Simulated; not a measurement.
# The self-interstitial Na_i (6-fold void) in Na2WO4 (Fd-3m) at charge −1

Aim: the structure, spin and electronic states of Na_i (6-fold void) in Na2WO4 (Fd-3m) with charge −1. The model is a cell of 56 host atoms with 1 Na put in.

Main program and level: unnamed code; plane-wave PAW DFT, PBEsol; relaxation and single points of a defect supercell at fixed charge in a uniform background.

Report form: the programs' logs are mostly left out.

### Step 1. The starting structure

The cell holds 57 atoms: 17 Na, 8 W and 32 O. Its edges and angles: a = 9.109 Å, b = 9.109 Å, c = 9.109 Å, α = 90.0°, β = 90.0°, γ = 90.0°. It derives from Na2WO4 (space group Fd-3m). Nearest the centre at fractional (0.625, 0.398, 0.352): Na57 at 0.00 Å, O31 at 1.99 Å, O52 at 1.99 Å, W19 at 1.99 Å, W24 at 1.99 Å, O39 at 2.20 Å, O53 at 2.20 Å, O47 at 2.39 Å. The cell carries charge −1.

Screening for the image-charge correction: ε∞ = 2.87, ε0 = 6.09, from a response run on this crystal (DFPT, PBEsol) at that run's own cell.

The cell's shortest repeat is 9.1 Å.

### Step 2. Relaxing the atoms, PBEsol

Random displacements of about 0.05 Å break the site symmetry at the start, so that the relaxation can reach a distorted minimum if there is one. Forces are taken at one point at (¼, ¼, ¼). The cell holds 1 electron more than the neutral one, with a uniform background that keeps it neutral on the whole.

A first try with fixed occupations did not converge (132 cycles in all, 70 s). This run has a Fermi–Dirac width of 0.01 eV.

File qm1.relax_smeared/input.yaml:

```yaml
crystal:
  lattice:
    - [9.1091061, 0.0, 0.0]
    - [0.0, 9.1091061, 0.0]
    - [0.0, 0.0, 9.1091061]
  atoms:
    - { symbol: Na, position: [0.125, 0.375, 0.375] }
    - { symbol: Na, position: [0.125, 0.875, 0.875] }
    - { symbol: Na, position: [0.625, 0.375, 0.875] }
    - { symbol: Na, position: [0.625, 0.875, 0.375] }
    - { symbol: Na, position: [0.375, 0.125, 0.375] }
    - { symbol: Na, position: [0.375, 0.625, 0.875] }
    - { symbol: Na, position: [0.875, 0.125, 0.875] }
    - { symbol: Na, position: [0.875, 0.625, 0.375] }
[... 44 atom lines left out ...]
    - { symbol: O, position: [0.38671203, 0.38671203, 0.38671203] }
    - { symbol: O, position: [0.38671203, 0.88671203, 0.88671203] }
    - { symbol: O, position: [0.88671203, 0.38671203, 0.88671203] }
    - { symbol: O, position: [0.88671203, 0.88671203, 0.38671203] }
  supercell: [1, 1, 1]
  defects:
    - { interstitial: { symbol: Na, position: [0.625, 0.398085, 0.351915] } }
total_charge: -1
basis:
  ecutwfc: 420
  xc_grid: 2
hamiltonian:
  xc: pbesol
kpoints:
  mp_grid: { grid: [1, 1, 1], shift: [0.25, 0.25, 0.25] }
scf:
  occupations: { method: fermi_dirac, width: 0.01 }
  max_iter: 100
output:
  forces: true
  charged_corrections: { epsilon: 2.87, static_epsilon: 6.09 }
relax:
  f_tol: 0.02
  max_steps: 80
  random_displacement: { amplitude: 0.05, seed: 3670 }
checkpoint:
  write: "../qm1.relax_smeared.run"
  compress: false
  write_wavefunctions: true
  write_every: 100000
```

Launch:

```bash
dft run input.yaml --threads 4 --pin off --max-ram 7536MiB --backend cpu --events-out ev --progress --plain --runs-dir out
```

Wall time 6.1 min (4 threads of Arm Neoverse V2, shared host); peak memory 1.5 GiB; 23 min of CPU time.

Relaxation path (22 of 42):

```
step  energy less that of the first step (eV)  largest force component (eV/Å)
   1                                   0.0000                         10.2731
   3                                  -5.3946                          0.6539
   5                                  -5.9517                          0.8826
   7                                  -6.0956                          0.1584
   9                                  -6.1030                          0.0439
  11                                  -6.1071                          0.0580
  13                                  -6.1110                          0.0823
  15                                  -6.1332                          0.2075
  17                                  -6.1658                          0.2083
  19                                  -6.1818                          0.1518
  21                                  -6.2007                          0.1998
  22                                  -6.2399                          0.1363
  24                                  -6.3432                          0.1836
  26                                  -6.4076                          0.2180
  28                                  -6.4594                          0.2630
  30                                  -6.5246                          0.1498
  32                                  -6.6441                          0.7093
  34                                  -7.1083                          0.8512
  36                                  -7.5209                          0.2978
  38                                  -7.5715                          0.7527
  40                                  -7.6040                          0.0531
  42                                  -7.6042                          0.0029
```

Relaxation steps 16, 41 were tried and not accepted.

The atoms that moved most (Å, from the sites as typed, ahead of the random displacement, the mean shift of all atoms taken out):

```
atom      dx      dy      dz  length
Na57   1.053   1.467   0.761   1.960
 Na8   1.144   0.528  -0.558   1.378
 W24  -0.744   0.189  -0.229   0.801
 O52  -0.666   0.275  -0.316   0.787
 O34   0.586  -0.347   0.308   0.748
 W18   0.664  -0.260   0.221   0.747
 O30   0.171  -0.444   0.406   0.625
 O47  -0.252   0.372  -0.414   0.611
```

The largest force component ends at 0.0029 eV/Å, within the tolerance of 0.02 eV/Å. The energy fell by 7.60 eV, counted from the randomly displaced start.

Neighbours of Na57 at the end:

```
atom  distance (Å)
 O52         2.122
 O47         2.210
 O39         2.227
 O28         2.230
Na11         2.743
 Na8         2.848
 W24         2.979
Na16         3.169
 Na4         3.173
 O44         3.202
 O56         3.217
```

### Step 3. Single point on the relaxed structure

Defect states can disperse in a cell of this size, so the energy is taken again at a 2×2×2 shifted mesh, on the relaxed structure. This run also reports how far each state near the gap is spread.

The sampling is now a 2×2×2 shifted mesh.

File qm1.point/input.yaml:

```yaml
crystal:
  checkpoint: "../qm1.relax_smeared.run"
  host: checkpoint
total_charge: -1
basis:
  ecutwfc: 420
  xc_grid: 2
hamiltonian:
  xc: pbesol
kpoints:
  mp_grid: { grid: [2, 2, 2], shift: [0.5, 0.5, 0.5] }
scf:
  occupations: { method: fermi_dirac, width: 0.01 }
  max_iter: 100
output:
  forces: true
  eigenvalues: true
  charged_corrections:
    epsilon: 2.87
    static_epsilon: 6.09
    defect_position: [0.625, 0.398085, 0.351915]
  eigenstates: { localisation: true }
  populations: true
  band_densities: [{ bands: [v1, v1] }, { bands: [c1, c1] }]
  write_density: true
  write_potential: true
  volumetric_format: npy
  elf: true
checkpoint:
  read: "../qm1.relax_smeared.run"
  write: "../qm1.point.run"
  compress: false
  write_wavefunctions: false
  write_every: 100000
```

It took 56 s on 4 threads; peak memory 3.8 GiB; 3.6 min of CPU time.

Under PBEsol at a 2×2×2 shifted mesh the largest force component on this structure is 0.01 eV/Å.

States next to the filling edge at the first k-point, on the run's own zero (eigenstates.tsv). The participation number counts the atoms that a state is spread over, of 57; bands count from 0.

```
spin  band  energy (eV)  occupation  participation  largest share on  share
both   223        5.309        2.00            8.8               O38   0.16
both   224        5.464        2.00            5.5               O47   0.28
both   225        5.646        2.00            7.9               O30   0.21
both   226        5.904        2.00            5.2               O30   0.29
both   227        6.024        2.00            5.5               O30   0.28
both   228        8.410        2.00            6.4               W18   0.25
both   229        9.589        0.00           14.7               W21   0.13
both   230        9.593        0.00           13.6               W21   0.14
both   231        9.608        0.00           16.6               W19   0.14
both   232        9.637        0.00           12.2               W22   0.18
both   233        9.659        0.00           13.5               W20   0.16
```

Under PBEsol at the first k-point of a 2×2×2 shifted mesh, the highest filled state is spread over 6 of 57 atoms, and the lowest empty one, 1.18 eV above it, is spread over 15 of 57 atoms.

Valence electrons by atom (Löwdin), nearest atoms first, with the excess over far atoms of the same element, which can also hold differences between inequivalent host sites (the log counts sites from 0):

```
atom  distance from the centre (Å)  electrons  excess
Na57                          1.96      8.284   0.016
 O47                          2.01      6.925   0.177
 W19                          2.05     12.281  -0.001
 O31                          2.06      6.701  -0.047
 O39                          2.20      6.777   0.029
 O52                          2.37      6.823   0.075
 O35                          2.40      6.718  -0.030
 O53                          2.46      6.822   0.074
```

Smooth density of the highest filled band in the ac plane at fractional y = 0.398, through the centre, with atoms of Na and O within 0.45 Å of it.

Ten steps, logarithmic in the rise over the least value, from '0' (0.00 Å⁻³) to '9' (0.18 Å⁻³), each cell a mean:
```
00000000000000000000000000
00000000000000000000000000
00000000000000000000000000
00000000000000000000000000
00000000000000000000000000
00000000000000000000000000
00000000000001211000000000
00000000000013441000000000
00000000001015773111000000
00000000013216994432100000
00000000024525887643100000
00000011025641336542100000
00000001114530012322100000
00000000221101000110000000
00000002432211000000012100
00000012313311000000011100
00000001101110000000000000
00000000000000000000000000
00000000000000000000000000
00000000000000000000000000
00000000000000000000000000
00000000000000000000000000
00000000000000000000000000
00000000000000000000000000
```
Columns run along a (9.1 Å), rows up along c (9.1 Å). Atoms in or near the plane, at fractional coordinates: Na at (0.12, 0.37), Na at (0.61, 0.85), Na at (0.37, 0.12), Na at (0.87, 0.63), O at (0.12, 0.64), O at (0.64, 0.13), O at (0.35, 0.87), O at (0.86, 0.36), O at (0.10, 0.11), O at (0.59, 0.57), O at (0.36, 0.38), O at (0.87, 0.88).

Smooth density of the lowest empty band in the ac plane at fractional y = 0.398, through the centre, with atoms of Na and O within 0.45 Å of it.

Values in units of 1e-2 Å⁻³, 13 rows by 16 columns, each cell a mean:
```
3.9 0.5 0.1 0.0 0.0 0.1 0.0 0.0 0.0 0.0 0.1 0.1 0.1 0.3 0.3 3.3
0.1 0.0 0.0 0.0 0.1 0.3 0.1 0.0 0.0 0.1 0.1 0.1 0.3 1.7 1.8 0.2
0.0 0.0 0.0 0.0 0.0 0.1 0.1 0.0 0.0 0.0 0.0 0.1 0.2 0.5 0.5 0.1
0.0 0.0 0.0 0.0 0.0 0.0 0.0 0.0 0.0 0.0 0.0 0.1 0.1 0.1 0.1 0.0
0.0 0.1 0.2 0.0 0.0 0.0 0.0 0.0 0.0 0.1 0.0 0.0 0.0 0.1 0.1 0.0
0.0 0.0 0.1 0.1 0.0 0.1 0.1 0.0 0.0 0.2 0.1 0.0 0.0 0.0 0.0 0.0
0.0 0.0 0.0 0.0 0.0 0.0 0.0 0.1 0.0 0.0 0.0 0.0 0.1 0.2 0.1 0.0
0.0 0.0 0.0 0.0 0.0 0.1 0.0 0.0 0.0 0.0 0.0 0.0 0.2 0.8 0.3 0.1
0.1 0.1 0.1 0.0 0.0 0.1 0.0 0.0 0.0 0.0 0.0 0.1 0.1 1.0 1.4 0.4
0.2 0.2 0.2 0.1 0.0 0.0 0.0 0.0 0.1 0.1 0.1 0.4 0.7 0.2 0.2 0.2
0.2 1.5 1.1 0.2 0.0 0.0 0.0 0.0 0.1 0.9 1.8 0.3 0.3 0.1 0.0 0.0
0.2 2.0 2.1 0.2 0.0 0.0 0.0 0.0 0.1 0.4 1.5 0.5 0.0 0.0 0.1 0.2
4.8 0.5 0.3 0.1 0.0 0.0 0.0 0.0 0.0 0.1 0.2 0.2 0.0 0.0 0.3 4.5
```
Columns run along a (9.1 Å), rows up along c (9.1 Å). Atoms in or near the plane, at fractional coordinates: Na at (0.12, 0.37), Na at (0.61, 0.85), Na at (0.37, 0.12), Na at (0.87, 0.63), O at (0.12, 0.64), O at (0.64, 0.13), O at (0.35, 0.87), O at (0.86, 0.36), O at (0.10, 0.11), O at (0.59, 0.57), O at (0.36, 0.38), O at (0.87, 0.88).

ELF in the ac plane at fractional y = 0.398, through the centre, with atoms of Na and O within 0.45 Å of it. It is the smooth field of the valence electrons, not physical close to the nuclei.

Ten even steps from '_' (0.01) to '@' (0.84), each cell a mean:
```
--::..::..____--++**++--..______________--##%%##==--
::..________--##@@@@@@%%--__..====::__..##@@%%%%%%==
::________..++%%@@@@@@@@--__++******....%%@@****%%##
--________..++%%@@@@@@@@--..**====**::..##@@@@%%@@##
..____......::**%%@@@@##::__++******..__++%%@@@@%%==
__..==++==::..::++**++--____..----..____..::----::__
..**%%%%%%++::....::..______....____________....____
--%%@@@@@@%%==..________..==**##**==::____++****==__
--@@@@@@@@%%++..______..--##@@@@@@%%==__..**++++**..
::%%@@@@@@##--________..==@@@@%%@@@@**....******++__
..++##%%##==..______....--%%@@##@@@@**..__::====::__
____......____..::::....::**@@@@@@%%==______________
____....____..==****==::..::**####++..__..++****==..
__--****==__..**%%%%%%++::..::--::..__..++@@@@@@%%==
__==******..::%%@@%%%%%%++..__________==%%@@@@@@@@++
__==******..::##@@@@@@%%**..________..==%%@@%%@@@@++
__..--==::__..**%%@@%%##==__________..::**%%@@@@%%==
______________::------::______::==--::..::++##**==..
::==****==..______....______--##%%%%++::....::::____
**%%@@@@@@++____==****==__..##@@@@@@%%++::________..
%%@@##%%@@##....**++++**....%%@@@@@@@@##--________--
**%%**##@@##....********....##@@@@@@@@**::________::
--**%%@@@@**..__::++==::____++%%@@@@##--________..::
----++##**::________________..--====::____::==::::--
```
Columns run along a (9.1 Å), rows up along c (9.1 Å). Atoms in or near the plane, at fractional coordinates: Na at (0.12, 0.37), Na at (0.61, 0.85), Na at (0.37, 0.12), Na at (0.87, 0.63), O at (0.12, 0.64), O at (0.64, 0.13), O at (0.35, 0.87), O at (0.86, 0.36), O at (0.10, 0.11), O at (0.59, 0.57), O at (0.36, 0.38), O at (0.87, 0.88).

### Step 4. One more run at this charge

The first relaxation is repeated from another random start, with a change in its input.

File qm1.try0/input.yaml:

```yaml
crystal:
  lattice:
    - [9.1091061, 0.0, 0.0]
    - [0.0, 9.1091061, 0.0]
    - [0.0, 0.0, 9.1091061]
  atoms:
    - { symbol: Na, position: [0.125, 0.375, 0.375] }
    - { symbol: Na, position: [0.125, 0.875, 0.875] }
[... 5 atom lines left out ...]
    - { symbol: Na, position: [0.875, 0.625, 0.375] }
    - { symbol: Na, position: [0.375, 0.375, 0.125] }
[... 6 atom lines left out ...]
    - { symbol: Na, position: [0.625, 0.625, 0.125] }
[... 2 atom lines left out ...]
    - { symbol: W, position: [0.75, 0.25, 0.25] }
[... 4 atom lines left out ...]
    - { symbol: W, position: [0.5, 0.5, 0.5] }
[... 6 atom lines left out ...]
    - { symbol: O, position: [0.63671203, 0.36328797, 0.13671203] }
[... 3 atom lines left out ...]
    - { symbol: O, position: [0.63671203, 0.13671203, 0.36328797] }
[... 3 atom lines left out ...]
    - { symbol: O, position: [0.86328797, 0.36328797, 0.36328797] }
[... 7 atom lines left out ...]
    - { symbol: O, position: [0.61328797, 0.38671203, 0.61328797] }
[... 4 atom lines left out ...]
    - { symbol: O, position: [0.61328797, 0.61328797, 0.38671203] }
    - { symbol: O, position: [0.38671203, 0.38671203, 0.38671203] }
[... 3 atom lines left out ...]
    - { symbol: Na, position: [0.625, 0.398085, 0.351915] }
  host:
    repeats: [1, 1, 1]
    atoms:
      - { symbol: Na, position: [0.125, 0.375, 0.375] }
      - { symbol: Na, position: [0.125, 0.875, 0.875] }
      # ... 54 more atoms of the perfect host
total_charge: -1
basis:
  ecutwfc: 420
  xc_grid: 2
hamiltonian:
  xc: pbesol
kpoints:
  mp_grid: { grid: [1, 1, 1], shift: [0.25, 0.25, 0.25] }
scf:
  occupations: { method: fermi_dirac, width: 0.01 }
  max_iter: 100
output:
  forces: true
  charged_corrections:
    epsilon: 2.87
    static_epsilon: 6.09
    defect_position: [0.625, 0.398085, 0.351915]
relax:
  f_tol: 0.02
  max_steps: 40
  random_displacement: { amplitude: 0.05, seed: 3770 }
  constraints:
    - { sites: [0, 1, 2, 3, 5, 6, 9, 11, 12, 13, 16, 17, 19, 20, 21, 22, 24, 25, 26, 27, 28, 29, 31, 32, 33, 35, 36, 37, 39, 40, 41, 42, 43, 44, 45, 47, 48, 49, 50, 53, 54, 55], fix: xyz }
```

It took 3.9 min on 4 threads; peak memory 1.4 GiB; 14 min of CPU time.

The run converged with other settings, drawn as a test and not checked for convergence; the results below rest on the first set.

What was changed: neighbours alone relax (within 3.6 A).

Its energy stands 1.748 eV above that of the sound run.

### Step 5. Results

```yaml
charge: −1
total_moment: none, the run has no spin polarisation
energy_gained_in_the_first_finished_relaxation_of_this_state_as_set_up: 7.60 eV, from the start as set up
largest_displacement_from_the_places_given_at_the_start: 1.96 Å
neighbours_of_na57: O 2.12, O 2.21, O 2.23, O 2.23, Na 2.74, Na 2.85 Å
highest_filled_state_at_the_first_k_point: spread over 6 of 57 atoms
lowest_empty_state_at_the_first_k_point: 1.18 eV above it, spread over 15 of 57 atoms
```

At charge −1 the cell relaxes by 7.60 eV from its start (a figure that depends in part on that start) in its first finished relaxation; after the last one (PBEsol) atoms stand up to 1.96 Å from the places given at the start; at the first k-point the highest filled state is spread over 6 of 57 atoms and the lowest empty one lies 1.18 eV above it. The energy fell by 7.604 eV from the randomly displaced start; against the sites as typed, Na57 ends farthest off, by 1.96 Å, once the mean shift is taken out. Na57 ends 1.96 Å from where it was put, so the defect's name tells the start alone. Atoms in the farther half of the cell moved by 0.10 Å (median): the host may distort by itself, the coarse k-points may move its atoms, or the cell is too small for the defect's strain, so these moves and energies may not be those of an isolated defect. Fixed occupations did not converge here, and a width of 0.01 eV did. Keep in mind: PBEsol makes the gap too small and tends to spread out bound carriers; spin–orbit coupling, which can matter with heavy atoms, is left out.

[Logs are printed without paths, hosts, clocks, repeated set-up lines and the standing remarks that a program may print on its own settings, such as how far it seeks lower states.]

[Hosts, paths, dates, database ids (printed as entryN), source tags and the programs' standing remarks are cut or masked in the printed files.]

[A defect's name tells the site on which it was built; relaxed atoms can leave that site.]

[For some hosts the program warned that the k-mesh of the response run may be too coarse for force constants and the static dielectric constant; such warnings are not shown here.]
